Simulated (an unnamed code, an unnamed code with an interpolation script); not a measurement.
Rows from a G0W0 calculation on K2PdCl4 (P4/mmm) (unnamed code; G0W0 on LDA, plane waves, PAW; PAW set soft_1; 2×2×4 mesh, 757 empty bands, screening to 140 eV, PAW set soft_1 files), in eV. Spin-orbit coupling is left out.

```csv
row,k,band,start,Σx,Σc at the solution,Vxc
A,"(-0.500, -0.500, -0.500)",v3,2.114,-29.149,4.184,-23.930
B,"(-0.500, -0.500, -0.500)",v1,2.499,-30.035,3.908,-25.195
C,"(-0.500, -0.500, -0.500)",v2,2.209,-28.946,3.999,-23.885
D,"(-0.500, -0.500, -0.500)",c1,4.038,-18.062,-3.213,-22.654
E,"(-0.500, -0.500, 0.000)",c1,3.889,-17.402,-3.150,-21.894
F,"(-0.500, -0.500, 0.000)",v1,2.466,-28.453,3.853,-23.500
```

Give the quasiparticle energies and the shift of each level.

The quasiparticle equation reads E = start + Σx + Σc(E) − Vxc.

```csv
row,E (eV),shift (eV)
A,1.079,−1.035
B,1.567,−0.932
C,1.147,−1.062
D,5.417,+1.379
E,5.231,+1.342
F,1.367,−1.099
```

The gap over the computed points goes from 1.39 eV to 3.66 eV.

Limits: not at the basis limit; no spin polarisation; d states lean on the start; no spin-orbit coupling; coarse k mesh.

Measured cost: 4.4 min on 8 threads of Intel Xeon Platinum 8581C at 2.10GHz (Emerald Rapids), shared host (unnamed code, G0W0, LDA, K2PdCl4, 7 atoms, k-mesh 2×2×4, cutoff 420 eV, 757 empty bands, screening cutoff 140 eV, contour deformation).

[Paths, hosts, dates, memory and timing lines, banners, echoed tables and standing remarks are left out of the program output.]

[Logs are printed without paths, hosts, clocks, repeated set-up lines and the standing remarks that a program may print on its own settings, such as how far it seeks lower states.]

[Runs of the session that timed out or met a known fault of the program may be left out.]

[Hosts, paths, dates, database ids (printed as entryN), source tags and the programs' standing remarks are cut or masked in the printed files.]
